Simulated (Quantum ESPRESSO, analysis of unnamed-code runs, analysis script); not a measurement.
# How much does a low cutoff cost Hf_Al in Al2O3 (R-3c)? (Quantum ESPRESSO)

Aim: the levels and formation energies of Hf_Al in Al2O3 (R-3c), first at a low plane-wave cutoff, which gives cheap structures, then at a higher one. The model is a cell of 80 host atoms with 1 Al taken out and 1 Hf put in.

Method: two cutoffs on one cell, in Quantum ESPRESSO 7.5.

## (1) The structure

The cell holds 80 atoms: 31 Al, 1 Hf and 48 O. Its edges and angles: a = 10.292 Å, b = 10.292 Å, c = 10.292 Å, α = 55.4°, β = 55.4°, γ = 55.4°. It derives from Al2O3 (space group R-3c). Nearest the centre at fractional (0.426, 0.426, 0.426): Hf2 at 0.00 Å, O49 at 1.86 Å, O20 at 1.86 Å, O26 at 1.86 Å, O25 at 1.98 Å, O18 at 1.98 Å, O47 at 1.98 Å, Al1 at 2.66 Å.

Structure file:

```
CELL_PARAMETERS angstrom
4.77998 2.75972 8.68628
-4.77998 2.75972 8.68628
0.00000 -5.51945 8.68628
ATOMIC_POSITIONS crystal
Al 0.32393 0.32393 0.32393
Hf 0.42607 0.42607 0.42607
Al 0.07393 0.07393 0.07393
Al 0.17607 0.17607 0.17607
O 0.22218 0.02782 0.37500
O 0.47218 0.12500 0.27782
O 0.02782 0.37500 0.22218
O 0.37500 0.22218 0.02782
O 0.12500 0.27782 0.47218
O 0.27782 0.47218 0.12500
Al 0.32393 0.32393 0.82393
Al 0.42607 0.42607 0.92607
Al 0.07393 0.07393 0.57393
Al 0.17607 0.17607 0.67607
O 0.22218 0.02782 0.87500
O 0.47218 0.12500 0.77782
O 0.02782 0.37500 0.72218
O 0.37500 0.22218 0.52782
O 0.12500 0.27782 0.97218
O 0.27782 0.47218 0.62500
Al 0.32393 0.82393 0.32393
Al 0.42607 0.92607 0.42607
Al 0.07393 0.57393 0.07393
Al 0.17607 0.67607 0.17607
O 0.22218 0.52782 0.37500
O 0.47218 0.62500 0.27782
O 0.02782 0.87500 0.22218
O 0.37500 0.72218 0.02782
O 0.12500 0.77782 0.47218
O 0.27782 0.97218 0.12500
Al 0.32393 0.82393 0.82393
Al 0.42607 0.92607 0.92607
Al 0.07393 0.57393 0.57393
Al 0.17607 0.67607 0.67607
O 0.22218 0.52782 0.87500
O 0.47218 0.62500 0.77782
O 0.02782 0.87500 0.72218
O 0.37500 0.72218 0.52782
O 0.12500 0.77782 0.97218
O 0.27782 0.97218 0.62500
Al 0.82393 0.32393 0.32393
Al 0.92607 0.42607 0.42607
Al 0.57393 0.07393 0.07393
Al 0.67607 0.17607 0.17607
O 0.72218 0.02782 0.37500
O 0.97218 0.12500 0.27782
O 0.52782 0.37500 0.22218
O 0.87500 0.22218 0.02782
O 0.62500 0.27782 0.47218
O 0.77782 0.47218 0.12500
Al 0.82393 0.32393 0.82393
Al 0.92607 0.42607 0.92607
Al 0.57393 0.07393 0.57393
Al 0.67607 0.17607 0.67607
O 0.72218 0.02782 0.87500
O 0.97218 0.12500 0.77782
O 0.52782 0.37500 0.72218
O 0.87500 0.22218 0.52782
O 0.62500 0.27782 0.97218
O 0.77782 0.47218 0.62500
Al 0.82393 0.82393 0.32393
Al 0.92607 0.92607 0.42607
Al 0.57393 0.57393 0.07393
Al 0.67607 0.67607 0.17607
O 0.72218 0.52782 0.37500
O 0.97218 0.62500 0.27782
O 0.52782 0.87500 0.22218
O 0.87500 0.72218 0.02782
O 0.62500 0.77782 0.47218
O 0.77782 0.97218 0.12500
Al 0.82393 0.82393 0.82393
Al 0.92607 0.92607 0.92607
Al 0.57393 0.57393 0.57393
Al 0.67607 0.67607 0.67607
O 0.72218 0.52782 0.87500
O 0.97218 0.62500 0.77782
O 0.52782 0.87500 0.72218
O 0.87500 0.72218 0.52782
O 0.62500 0.77782 0.97218
O 0.77782 0.97218 0.62500
```

The host's dielectric constants go in as inputs: (3.30, 3.30, 3.26) along x, y and z for the electrons alone, (9.71, 9.71, 11.85) along x, y and z with the ions, from a response run on this crystal (DFPT, PBEsol, ph.x of Quantum ESPRESSO) at that run's own cell.

The cell's shortest repeat is 9.6 Å.

## (2) The charge states at 27 Ry

Each charge needs its own total energy at its own relaxed structure. The first state starts from small random displacements of the atoms near the defect, and the others from the structure of a charge already relaxed. A uniform background keeps charged cells neutral.

Method: Quantum ESPRESSO plane-wave DFT, PBEsol, GBRV 1.5 PBEsol potentials. One state in full; the table below says how the others differ.

Input file pw.in:

```
&CONTROL
  calculation = 'relax'
  prefix = 'pwscf'
  outdir = './tmp'
  pseudo_dir = './pseudo'
  tprnfor = .true.
  disk_io = 'low'
  nstep = 70
  forc_conv_thr = 0.0019
  etot_conv_thr = 0.0001
/
&SYSTEM
  ibrav = 0
  nat = 80
  ntyp = 3
  ecutwfc = 27
  ecutrho = 216
  nbnd = 200
  occupations = 'fixed'
  tot_charge = 1
  nosym = .true.
/
&ELECTRONS
  conv_thr = 8d-08
  electron_maxstep = 100
  mixing_beta = 0.5
/
&IONS
  ion_dynamics = 'bfgs'
/
ATOMIC_SPECIES
Al    26.9815 al_pbesol_v1.uspp.F.UPF
Hf   178.4900 hf_pbesol_v1.uspp.F.UPF
O     15.9990 o_pbesol_v1.2.uspp.F.UPF
CELL_PARAMETERS angstrom
   4.7799813494    2.7597235716    8.6862846280
  -4.7799813494    2.7597235716    8.6862846280
   0.0000000000   -5.5194471434    8.6862846280
ATOMIC_POSITIONS crystal
Al     0.3245869660    0.3178350681    0.3267237447
Hf     0.4219606995    0.4230810651    0.4296978110
[... 15 atom lines left out ...]
O      0.3735829297    0.2230590206    0.5234019143
[... 1 atom line left out ...]
O      0.2780066198    0.4692570379    0.6223042284
Al     0.3232891999    0.8225263829    0.3204607014
[... 3 atom lines left out ...]
O      0.2206605269    0.5316253007    0.3698151132
O      0.4772035460    0.6267698657    0.2740839726
[... 6 atom lines left out ...]
Al     0.0787334528    0.5710845229    0.5758638817
[... 13 atom lines left out ...]
O      0.5299209512    0.3689989864    0.2259548865
[... 1 atom line left out ...]
O      0.6265824529    0.2737518528    0.4698701215
[... 3 atom lines left out ...]
Al     0.5741491519    0.0787322425    0.5738202177
[... 9 atom lines left out ...]
Al     0.5753356076    0.5791850835    0.0702251452
[... 16 atom lines left out ...]
O      0.7778236584    0.9721763416    0.6250000000
K_POINTS crystal
1
0.25 0.25 0.25 1.0
```

Input file pp_potential.in:

```
&INPUTPP
  prefix = 'pwscf'
  outdir = './tmp'
  filplot = 'potential.dat'
  plot_num = 11
/
&PLOT
  nfile = 1
  filepp(1) = 'potential.dat'
  iflag = 3
  output_format = 6
  fileout = 'potential.cube'
/
```

On the command line:

```console
OMP_NUM_THREADS=1 mpirun -n 4 pw.x -in pw.in > pw.out
OMP_NUM_THREADS=1 mpirun -n 4 pp.x -in pp_potential.in > pp_potential.out
```

The log of the run:

```text
[shortened: banners, details of potentials and solvers, and blank lines are left out]
     one sub-group per band group will be used
     scalapack distributed-memory algorithm (size of sub-group:  2*  2 procs)
     bravais-lattice index     =            0
     lattice parameter (alat)  =      19.4482  a.u.
     unit-cell volume          =    4639.5269 (a.u.)^3
     number of atoms/cell      =           80
     number of atomic types    =            3
     number of electrons       =       392.00
     number of Kohn-Sham states=          200
     kinetic-energy cutoff     =      27.0000  Ry
     charge density cutoff     =     216.0000  Ry
     scf convergence threshold =      8.0E-08
     mixing beta               =       0.5000
     number of iterations used =            8  plain     mixing
     energy convergence thresh.=      1.0E-04
     force convergence thresh. =      1.9E-03
     Exchange-correlation= SLA  PW   PSX  PSC
                           (   1   4  10   8   0   0   0)
[...]
new trust radius        =       0.2632541036 bohr
[...]
ATOMIC_POSITIONS (crystal)
Al               0.3229250098        0.3182022077        0.3221949914
[...]
Self-consistent Calculation
[...]
k = 0.0000 0.0000 0.2962 ( 10941 PWs)   bands (ev):
   -52.0695 -21.1354 -21.1349 -21.0635 -11.3303 -10.8004 -10.3700 -10.3314
[...]
highest occupied, lowest unoccupied level (ev):     7.7556   13.5951
!    total energy              =   -1922.57283698 Ry
[...]
convergence has been achieved in   6 iterations
     Forces acting on atoms (cartesian axes, Ry/au):
     atom    1 type  1   force =     0.00049329   -0.00001465   -0.00014344
[...]
Total force =     0.005269     Total SCF correction =     0.000041
[...]
bfgs converged in  11 scf cycles and  10 bfgs steps
[...]
End of BFGS Geometry Optimization
     Final energy             =   -1922.5728369796 Ry
[...]
ATOMIC_POSITIONS (crystal)
Al               0.3219095929        0.3213923527        0.3215020335
[...]
JOB DONE.
```

Elapsed: 9 min, on 4 MPI ranks of Arm Neoverse V1, shared host; peak memory 2.1 GiB.

The runs, on 4 MPI ranks of Arm Neoverse V1, shared host:

| charge | moment held (μB) | k-points | occupations | outcome | force calls | largest force component (eV/Å) | time |
| --- | --- | --- | --- | --- | --- | --- | --- |
| +1 | no spin | one point at (¼, ¼, ¼) | fixed | converged | 11 | 0.029 | 9 min |
| 0 | 1 | one point at (¼, ¼, ¼) | fixed | converged | 11 | 0.022 | 19 min |

## (3) The charge states at 40 Ry

Each charge needs its own total energy at its own relaxed structure. These runs start from structures relaxed at a lower cutoff in the same cell. A uniform background keeps charged cells neutral.

Method: Quantum ESPRESSO plane-wave DFT, PBEsol, GBRV 1.5 PBEsol potentials. One state in full; the table below says how the others differ.

Input file pw.in:

```
&CONTROL
  calculation = 'relax'
  prefix = 'pwscf'
  outdir = './tmp'
  pseudo_dir = './pseudo'
  tprnfor = .true.
  disk_io = 'low'
  nstep = 70
  forc_conv_thr = 0.00097
  etot_conv_thr = 0.0001
/
&SYSTEM
  ibrav = 0
  nat = 80
  ntyp = 3
  ecutwfc = 40
  ecutrho = 324
  nbnd = 200
  occupations = 'fixed'
  tot_charge = 1
  nosym = .true.
/
&ELECTRONS
  conv_thr = 8d-08
  electron_maxstep = 100
  mixing_beta = 0.5
/
&IONS
  ion_dynamics = 'bfgs'
/
ATOMIC_SPECIES
Al    26.9815 al_pbesol_v1.uspp.F.UPF
Hf   178.4900 hf_pbesol_v1.uspp.F.UPF
O     15.9990 o_pbesol_v1.2.uspp.F.UPF
CELL_PARAMETERS angstrom
   4.7799813494    2.7597235716    8.6862846280
  -4.7799813494    2.7597235716    8.6862846280
   0.0000000000   -5.5194471434    8.6862846280
ATOMIC_POSITIONS crystal
Al     0.3219095929    0.3213923527    0.3215020335
Hf     0.4306874037    0.4298760542    0.4300578419
[... 15 atom lines left out ...]
O      0.3788182923    0.2127402000    0.5282529288
[... 1 atom line left out ...]
O      0.2639407380    0.4717280705    0.6430045662
[... 4 atom lines left out ...]
O      0.2133969505    0.5279926525    0.3783566117
O      0.4723281566    0.6429514444    0.2631312039
[... 2 atom lines left out ...]
O      0.1265910177    0.7749024103    0.4726585474
[... 3 atom lines left out ...]
Al     0.0622756203    0.5776699831    0.5790744555
[... 13 atom lines left out ...]
O      0.5287827411    0.3781773981    0.2128323788
[... 1 atom line left out ...]
O      0.6436733649    0.2630944462    0.4717817130
[... 3 atom lines left out ...]
Al     0.5797393839    0.0615204785    0.5776538279
[... 9 atom lines left out ...]
Al     0.5784010391    0.5790064906    0.0616386114
[... 16 atom lines left out ...]
O      0.7800865711    0.9681122693    0.6257689731
K_POINTS crystal
1
0.25 0.25 0.25 1.0
```

pp_potential.in is that of step 2.

The log of the run:

```text
[shortened: banners, details of potentials and solvers, and blank lines are left out]
[banner, memory and clock lines left out]
     one sub-group per band group will be used
     bravais-lattice index     =            0
     lattice parameter (alat)  =      19.4482  a.u.
     unit-cell volume          =    4639.5269 (a.u.)^3
     number of atoms/cell      =           80
     number of atomic types    =            3
     number of electrons       =       392.00
     number of Kohn-Sham states=          200
     kinetic-energy cutoff     =      40.0000  Ry
     charge density cutoff     =     324.0000  Ry
     scf convergence threshold =      8.0E-08
     mixing beta               =       0.5000
     number of iterations used =            8  plain     mixing
     energy convergence thresh.=      1.0E-04
     force convergence thresh. =      9.7E-04
     Exchange-correlation= SLA  PW   PSX  PSC
                           (   1   4  10   8   0   0   0)
     nstep                     =           70
[...]
energy             new  =   -1923.8937752706 Ry
     new trust radius        =       0.0029571644 bohr
[...]
ATOMIC_POSITIONS (crystal)
Al               0.3219381078        0.3213662620        0.3215045781
[...]
Self-consistent Calculation
[...]
k = 0.0000 0.0000 0.2962 ( 19818 PWs)   bands (ev):
   -52.0556 -21.1285 -21.1284 -21.0551 -11.2841 -10.7519 -10.3179 -10.2808
[...]
highest occupied, lowest unoccupied level (ev):     7.7472   13.5992
!    total energy              =   -1923.89390116 Ry
[...]
convergence has been achieved in   6 iterations
     Forces acting on atoms (cartesian axes, Ry/au):
     atom    1 type  1   force =     0.00014838    0.00007616    0.00014170
[...]
Total force =     0.002636     Total SCF correction =     0.000028
[...]
bfgs converged in   3 scf cycles and   2 bfgs steps
[...]
End of BFGS Geometry Optimization
     Final energy             =   -1923.8939011561 Ry
[...]
ATOMIC_POSITIONS (crystal)
Al               0.3219839816        0.3213390716        0.3215109759
```

Elapsed: 4.3 min, on 4 MPI ranks; peak memory 3.5 GiB; 17 min of CPU time.

The runs, on 4 MPI ranks of Arm Neoverse V1, shared host:

| charge | moment held (μB) | k-points | occupations | outcome | force calls | largest force component (eV/Å) | time |
| --- | --- | --- | --- | --- | --- | --- | --- |
| +1 | no spin | one point at (¼, ¼, ¼) | fixed | converged | 3 | 0.018 | 4.3 min |
| 0 | 1 | one point at (¼, ¼, ¼) | fixed | converged | 3 | 0.014 | 8.9 min |

## (4) Corrections

A charged cell interacts with its periodic copies and the background. The energy of a point charge, screened by the host's static dielectric constant, removes the leading part. The potential at far atoms (Gaussian weight of 0.7 Å), less the host's and less the model's, gives a shift, which enters times the charge. Each cutoff has its own host run, band edges and elemental references.

The cutoff of 27 Ry, by state, in eV:

| charge | moment (μB) | energy over the host, electrons at the valence top | point-charge term | shift at far sites | its spread | correction |
| --- | --- | --- | --- | --- | --- | --- |
| +1 | 0 | -2069.30 | 0.227 | 0.244 | 0.071 | 0.471 |
| 0 | 1 | -2063.18 | 0.000 | 0.274 | 0.063 | 0.000 |

The cutoff of 40 Ry, by state, in eV:

| charge | moment (μB) | energy over the host, electrons at the valence top | point-charge term | shift at far sites | its spread | correction |
| --- | --- | --- | --- | --- | --- | --- |
| +1 | 0 | -2069.36 | 0.227 | 0.243 | 0.071 | 0.470 |
| 0 | 1 | -2063.23 | 0.000 | 0.273 | 0.064 | 0.000 |

## (5) Side by side

Gap and levels in eV, each from its own valence top; in brackets without the correction:

| cutoff | gap | (+1/0) |
| --- | --- | --- |
| 27 Ry | 5.941 | 5.646 (6.117) |
| 40 Ry | 5.988 | 5.658 (6.128) |

Formation energies in eV, Fermi level at the valence top, the exchanged atoms taken from or given to their elements:

| charge | 27 Ry | 40 Ry | difference |
| --- | --- | --- | --- |
| +1 | -2.603 | -2.609 | -0.006 |
| 0 | 3.043 | 3.049 | 0.006 |

## (6) What came out

```yaml
difference_in_the_gap: 0.047 eV
largest_difference_in_a_level: 0.012 eV
largest_difference_in_a_formation_energy: 0.006 eV
```

What this shows: The corrected levels differ by at most 0.012 eV, the gaps by 0.047 eV and the formation energies by 0.006 eV. The cutoff of 27 Ry gives (+1/0) at 5.65 eV from the valence top, in doubt (see the remarks), in a gap of 5.94 eV (charges 0 to +1 were run). The cutoff of 40 Ry gives (+1/0) at 5.66 eV from the valence top, in doubt (see the remarks), in a gap of 5.99 eV (charges 0 to +1 were run). From the first structures the second relaxations gained at most 0.002 eV. The remarks that follow take the numbers of the cutoff of 40 Ry. (+1/0) stands at 5.66 eV corrected and at 5.85 eV with the shift of the neutral cell alone; the second value is within 0.25 eV of a band edge or past it. The correction assumes a bound carrier. Under Al-rich conditions the lowest formation energy of the charges run is negative for Fermi levels from 0.00 to 2.61 eV. Under O-rich conditions the lowest formation energy of the charges run is negative for Fermi levels from 0.00 to 5.99 eV. The foreign element is taken from its own standard phase; compounds that it forms with the host's elements would lower its chemical potential, for oxides and fluorides by several eV, and raise these energies as much, so the negative values may come from the reference alone. Where the chemical potentials rest on the O2 molecule, as in the limit rich in that element, it is taken at 0 K, with no correction of the binding and no zero-point energy. Core time for the states listed: 1.9 h with the cutoff of 27 Ry, the first from displaced ideal sites and the others chained to it, 53 min with the cutoff of 40 Ry from relaxed ones, on shared hosts. Two cutoffs alone don't show that the higher one is converged. What this leaves open: one k-point off the zone centre stands for the whole zone; PBEsol makes the gap too small and tends to spread out bound carriers; spin–orbit coupling, which can matter with heavy atoms, is left out.

[Logs are printed without paths, hosts, clocks, repeated set-up lines and the standing remarks that a program may print on its own settings, such as how far it seeks lower states.]

[Hosts, paths, dates, database ids (printed as entryN), source tags and the programs' standing remarks are cut or masked in the printed files.]

[Where a table of states has a column of steps, it counts the stored structures, which are thinned; the runs took as many ionic steps or more.]

[For some hosts the program warned that the k-mesh of the response run may be too coarse for force constants and the static dielectric constant; such warnings are not shown here.]
